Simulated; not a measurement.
# Bands by layer and vacuum level of the (111) face of bcc Rb (12-atom slab), part 2 of 3

How far below the vacuum do the levels of the (111) face of bcc Rb (12-atom slab) lie, and where along the normal do they sit?

DFT, PBEsol, plane-wave PAW, default files, scalar-relativistic.

So far. Step 2 (The crystal that the slab is cut from): At the Fermi level the DOS is 0.90 states/eV a cell, and on the broadened curves Rb 5s holds 91 % of the total there.

## (4) Bands by layer

This is the main run. States are solved along the surface zone's path and weighed by where they lie along the normal, since photoemission sees the top layers.

Input file input.yaml:

```yaml
crystal:
  lattice:
    - [7.9266670171, 0.0, 0.0]
    - [3.9633335086, 6.8646950041, 0.0]
    - [0.0, 0.0, 30.7982654234]
  atoms:
    - { symbol: Rb, position: [0.0, 0.0, 0.7783534422] }
    - { symbol: Rb, position: [0.3333333333, 0.3333333333, 0.7319826238] }
    - { symbol: Rb, position: [0.6666666667, 0.6666666667, 0.6872239073] }
    - { symbol: Rb, position: [0.0, 0.0, 0.6272812002] }
    - { symbol: Rb, position: [0.3333333333, 0.3333333333, 0.578804314] }
    - { symbol: Rb, position: [0.6666666667, 0.6666666667, 0.526268105] }
    - { symbol: Rb, position: [0.0, 0.0, 0.473731895] }
    - { symbol: Rb, position: [0.3333333333, 0.3333333333, 0.421195686] }
    - { symbol: Rb, position: [0.6666666667, 0.6666666667, 0.3727187998] }
    - { symbol: Rb, position: [0.0, 0.0, 0.3127760927] }
    - { symbol: Rb, position: [0.3333333333, 0.3333333333, 0.2680173762] }
    - { symbol: Rb, position: [0.6666666667, 0.6666666667, 0.2216465578] }
kpoints:
  mp_grid: { grid: [6, 6, 1] }
scf:
  occupations: { method: fermi_dirac, width: 0.05 }
  n_extra_bands: 54
hamiltonian:
  xc: pbesol
  pseudopotentials: { kind: paw }
output:
  forces: true
  write_potential: true
  volumetric_format: []
  efg: { contact_densities: true }
  dos:
    projected: true
    de: 0.05
    e_range: [-30, 12]
    method: { smearing: { sigma: 0.15, scheme: gaussian } }
  eigenstates:
    kpoints:
      - [-0.33333333, 0.33333333, 0.0]
      - [-0.375, 0.3125, 0.0]
      - [-0.41666667, 0.29166667, 0.0]
      - [-0.45833333, 0.27083333, 0.0]
      - [0.5, 0.25, 0.0]
      - [0.45833333, 0.22916667, 0.0]
      # [... 30 more points ...]
      - [-0.375, 0.25, 0.0]
      - [-0.35416667, 0.29166667, 0.0]
    e_range: [-8.0, 4.0]
    unfold:
      supercell_matrix: [[1, 0, 0], [0, 1, 0], [0, 0, 1]]
      layers:
        axis: 3
        edges: [0.091769, 0.290396, 0.431249, 0.568751, 0.709603, 0.90823]
```

Launch:

```console
$ dft run input.yaml --threads 4 --pin off --max-ram 8192MiB --backend cpu --events-out ev --progress --plain --runs-dir out
```

Numbers of over 12 decimals in the logs are rounded to 6 here.

The program printed:

```text
[...]
Crystal: 12 atoms, lattice volume = 1675.861 Å³
Basis set: ecut = 420 eV, 32713 PW (Γ), exchange–correlation on 108×108×432 points (8 copies of the dense FFT grid, shifted against one another)
Bands: 108, of which v1, the nominal top of the filled ones, is band 54 counted from 1 (53 counted from 0)
Symmetry: 12 space group operations
[...]
k-points: 7 of 36
[...]
SCF iter   1: F=—  HF=-38603.170797 eV  |F-HF|=—  |Δ(HF+E_count)|=         —  Δρ=8.32e-4  dr2=5.22e-1  ethr=1.77e-3  ⟨swp⟩=12.0  Hψ=5094  notcnv=0  defer=132
[...]
SCF iter   7: F=-38603.152336 eV  HF=-38603.152336 eV  |F-HF|=2.01e-8  |Δ(HF+E_count)|=   5.25e-8  Δρ=1.21e-6  dr2=7.93e-8  ethr=9.26e-11  ⟨swp⟩=25.4  Hψ=7327  notcnv=0
SCF 1 converged in 7 iterations: F = -38603.152336 eV  dr2 = 7.93e-8
[...]
SCF converged after 7 iterations
Free energy (F): -38603.152336 eV
[...]
Internal energy: -38603.045352 eV  (E = F + TS)
E sigma→0 (E₀):  -38603.098844 eV
Entropy (-TS):   -0.106984 eV (-8.915 meV/atom)
Fermi energy:    0.533772 eV
[...]
--- Forces (eV/Å), atoms counted from 1 ---
  atom   1  Rb     0.00000000    -0.00000000     0.00234970
  atom   2  Rb    -0.00000000    -0.00000000     0.00034697
  atom   3  Rb     0.00000000     0.00000000     0.00019335
  atom   4  Rb    -0.00000000     0.00000000    -0.00320146
  atom   5  Rb    -0.00000000     0.00000000    -0.02129224
  atom   6  Rb     0.00000000    -0.00000000     0.02805171
  atom   7  Rb    -0.00000000     0.00000000    -0.02805171
  atom   8  Rb     0.00000000    -0.00000000     0.02129224
  atom   9  Rb     0.00000000    -0.00000000     0.00320146
  atom  10  Rb     0.00000000    -0.00000000    -0.00019335
  atom  11  Rb     0.00000000     0.00000000    -0.00034697
  atom  12  Rb    -0.00000000     0.00000000    -0.00234970
  max |Σ_I F_I| component: 7.37e-18 eV/Å
[...]
atom   1  Rb V_zz =    +0.720450   η = 0.0000   by run symmetry: allowed
            electrostatic potential = -5296.725743 V   contact ρ = 361355.696015 e/Å³
  atom   2  Rb V_zz =    +1.078214   η = 0.0000   by run symmetry: allowed
            electrostatic potential = -5297.004843 V   contact ρ = 361356.093859 e/Å³
  atom   3  Rb V_zz =    +0.195765   η = 0.0000   by run symmetry: allowed
            electrostatic potential = -5297.083710 V   contact ρ = 361353.456712 e/Å³
  atom   4  Rb V_zz =    -0.233143   η = 0.0000   by run symmetry: allowed
            electrostatic potential = -5297.133334 V   contact ρ = 361353.627854 e/Å³
  atom   5  Rb V_zz =    +0.332176   η = 0.0000   by run symmetry: allowed
            electrostatic potential = -5297.130563 V   contact ρ = 361354.879533 e/Å³
  atom   6  Rb V_zz =    -0.005932   η = 0.0000   by run symmetry: allowed
            electrostatic potential = -5297.138530 V   contact ρ = 361354.060195 e/Å³
  atom   7  Rb V_zz =    -0.005932   η = 0.0000   by run symmetry: allowed
            electrostatic potential = -5297.138530 V   contact ρ = 361354.060195 e/Å³
  atom   8  Rb V_zz =    +0.332176   η = 0.0000   by run symmetry: allowed
            electrostatic potential = -5297.130563 V   contact ρ = 361354.879533 e/Å³
  atom   9  Rb V_zz =    -0.233143   η = 0.0000   by run symmetry: allowed
            electrostatic potential = -5297.133334 V   contact ρ = 361353.627854 e/Å³
  atom  10  Rb V_zz =    +0.195765   η = 0.0000   by run symmetry: allowed
            electrostatic potential = -5297.083710 V   contact ρ = 361353.456712 e/Å³
  atom  11  Rb V_zz =    +1.078214   η = 0.0000   by run symmetry: allowed
            electrostatic potential = -5297.004843 V   contact ρ = 361356.093859 e/Å³
  atom  12  Rb V_zz =    +0.720450   η = 0.0000   by run symmetry: allowed
            electrostatic potential = -5296.725743 V   contact ρ = 361355.696015 e/Å³
--- Band table (eV; the first three rows and the last of 7) ---
  k-point 0: bands = [... 50 lower, -0.7256, -0.1396, 0.5093, 1.1197, 1.6087, 1.6275, 1.6275, 1.6543, ... 50 higher]
  k-point 1: bands = [... 50 lower, -0.6227, -0.0480, 0.5822, 0.9535, 1.1310, 1.1762, 1.2925, 1.4057, ... 50 higher]
  k-point 2: bands = [... 50 lower, -0.3227, 0.1899, 0.2271, 0.4125, 0.7426, 0.8030, 0.9567, 1.2230, ... 50 higher]
  k-point 6: bands = [... 50 lower, -0.1849, 0.0345, 0.0533, 0.0533, 0.4215, 0.4320, 0.4320, 0.8737, ... 50 higher]
```

Elapsed: 3.7 min, on 4 threads of Arm Neoverse V1, shared host; peak memory 5.8 GiB.

This step gave:

```yaml
share_of_occupied_states_in_no_projected_shell: 0.0034 of the occupied states in the window
dos_at_the_fermi_level: 12.93 states/eV/cell
work_function_upper_face: 2.120 eV
work_function_lower_face: 2.120 eV
```

A(k,E), total over k along the path and E. Zero: Fermi level.

Ten even steps from '_' (0.0 eV⁻¹) to '@' (18.3 eV⁻¹), each cell a mean:
```
********++****######%%######%%%%######**++++========++++++++
**############************************######**********##****
%%%%%%####******++++++++++++++++++******####%%@@%%%%%%%%%%%%
####****************************************++++++++******##
====++++******######%%@@@@@@%%%%##****++++++++++++++++++====
----------======++******++********++++++++++++++====--------
------------====--::::......::::----------------------------
------------::......................::::::::::::::----------
------::..................................::::::::::--------
__......................................................____
____________..........................______________________
____________________________________________________________
____________________________________________________________
____________________________________________________________
____________________________________________________________
____________________________________________________________
____________________________________________________________
____________________________________________________________
____________________________________________________________
____________________________________________________________
____________________________________________________________
____________________________________________________________
```
Columns: k along the path (Å⁻¹) from 0 to 1.25; rows upwards: E (eV) from -7.7 to 3.7.

A(k,E), top over k along the path and E. Zero: Fermi level.

Ten even steps from '_' (0.01 eV⁻¹) to '@' (3.14 eV⁻¹), each cell a mean:
```
####******####%%%%%%@@@@@@@@@@@@%%%%####****++++++++******##
######%%%%%%%%%%%%%%%%%%%%%%%%%%%%%%%%%%%%%%########%%######
@@@@@@%%%%%%############%%##############%%@@@@@@@@@@@@@@@@@@
%%%%%%%%%%%%%%%%%%%%@@@@@@@@@@%%%%%%%%%%%%################%%
++++++****######%%%%@@@@@@@@@@%%%%####******************++++
============++++++++++======++++++++++++++++++++++++========
==============----::::......::::::------------------========
======----::::......................::::::------------======
::::::::................................::::::::::::::::::::
______..............................................________
________________..................__________________________
____________________________________________________________
____________________________________________________________
____________________________________________________________
____________________________________________________________
____________________________________________________________
____________________________________________________________
____________________________________________________________
____________________________________________________________
____________________________________________________________
____________________________________________________________
____________________________________________________________
```
Columns: k along the path (Å⁻¹) from 0 to 1.25; rows upwards: E (eV) from -7.7 to 3.7.

A(k,E), middle over k along the path and E. Zero: Fermi level.

Ten even steps from '_' (0.01 eV⁻¹) to '@' (3.98 eV⁻¹), each cell a mean:
```
------------==++**************####**++====--------::--------
++++++++++****++++++============++++++++++++========++++++++
********++++======----------------====++++**########********
**++++++======++++++==========++++++++++++++========++++++**
--====++++++******##%%@@@@@@%%##**++++====================--
::::::::----====++****************++++++============--::::::
::::--------------::::........::----------------------::::::
------------::......................::::::::::::::----------
------::..........________________......::::::::::::::------
__........................................................__
____________............................____________________
____________________________________________________________
____________________________________________________________
____________________________________________________________
____________________________________________________________
____________________________________________________________
____________________________________________________________
____________________________________________________________
____________________________________________________________
____________________________________________________________
____________________________________________________________
____________________________________________________________
```
Columns: k along the path (Å⁻¹) from 0 to 1.25; rows upwards: E (eV) from -7.7 to 3.7.

Peaks of A(k,E) at the labelled points: for each region the eleven nearest the zero at most, each over 6 % of that point's highest, and the highest may be left out; weight and spread sum the levels within three half widths or 0.3 eV, so near peaks share levels. Peaks of the spectral function, the first 40 of 63 rows:

| point | weight on | E (eV) | A (1/eV) | weight near the peak | rms spread of levels (eV) |
| --- | --- | --- | --- | --- | --- |
| K | total | -0.52 | 8.545 | 9 | 0.253 |
| K | total | -0.12 | 7.596 | 11 | 0.401 |
| K | total | 0.36 | 7.111 | 8 | 0.389 |
| K | total | 0.94 | 7.189 | 8 | 0.389 |
| K | total | 1.4 | 8.996 | 13 | 0.37 |
| K | total | 1.86 | 14.43 | 16 | 0.335 |
| K | total | 2.66 | 16.44 | 18 | 0.289 |
| K | total | 3.42 | 11.6 | 16 | 0.382 |
| K | top | -0.46 | 1.337 | 1.416 | 0.236 |
| K | top | -0.1 | 1.605 | 1.88 | 0.338 |
| K | top | 0.36 | 1.55 | 1.884 | 0.398 |
| K | top | 0.94 | 1.672 | 1.877 | 0.381 |
| K | top | 1.38 | 1.881 | 2.417 | 0.374 |
| K | top | 2.24 | 3.147 | 3.736 | 0.315 |
| K | top | 3.48 | 2.321 | 2.991 | 0.352 |
| K | middle | -0.7 | 1.965 | 2.085 | 0.294 |
| K | middle | -0.1 | 1.854 | 1.539 | 0.27 |
| K | middle | 0.34 | 1.254 | 1.663 | 0.376 |
| K | middle | 0.96 | 1.204 | 1.301 | 0.39 |
| K | middle | 1.84 | 3.005 | 2.753 | 0.311 |
| K | middle | 2.64 | 3.336 | 2.867 | 0.208 |
| K | middle | 3.36 | 1.581 | 1.696 | 0.347 |
| Γ | total | -1.72 | 2.815 | 3 | 0.286 |
| Γ | total | -1.26 | 2.516 | 3 | 0.419 |
| Γ | total | -0.68 | 2.502 | 2 | 0.293 |
| Γ | total | 0 | 2.94 | 2 | 0.305 |
| Γ | total | 1.18 | 21.91 | 22 | 0.275 |
| Γ | total | 2.7 | 10.55 | 13 | 0.355 |
| Γ | total | 3.38 | 15.17 | 17 | 0.258 |
| Γ | top | -1.68 | 0.468 | 0.499 | 0.264 |
| Γ | top | -1.26 | 0.559 | 0.671 | 0.409 |
| Γ | top | -0.68 | 0.556 | 0.485 | 0.293 |
| Γ | top | -0.02 | 0.599 | 0.224 | 0 |
| Γ | top | 1.64 | 3.584 | 4.356 | 0.331 |
| Γ | top | 2.72 | 2.807 | 3.422 | 0.336 |
| Γ | top | 3.28 | 3.303 | 4.352 | 0.363 |
| Γ | middle | -1.94 | 0.662 | 0.386 | 0.077 |
| Γ | middle | -1.26 | 0.628 | 0.475 | 0.309 |
| Γ | middle | -0.68 | 0.405 | 0.436 | 0.27 |
| Γ | middle | 0 | 0.558 | 0.342 | 0.305 |

[end of part 2 of 3]

[Logs are printed without paths, hosts, clocks, repeated set-up lines and the standing remarks that a program may print on its own settings, such as how far it seeks lower states.]

[Hosts, paths, dates, database ids (printed as entryN), source tags and the programs' standing remarks are cut or masked in the printed files.]

[Maps of the electrostatic potential energy from the program leave out the sawtooth potential of an applied field or a dipole correction, so their vacuum need not be flat; work functions include it.]
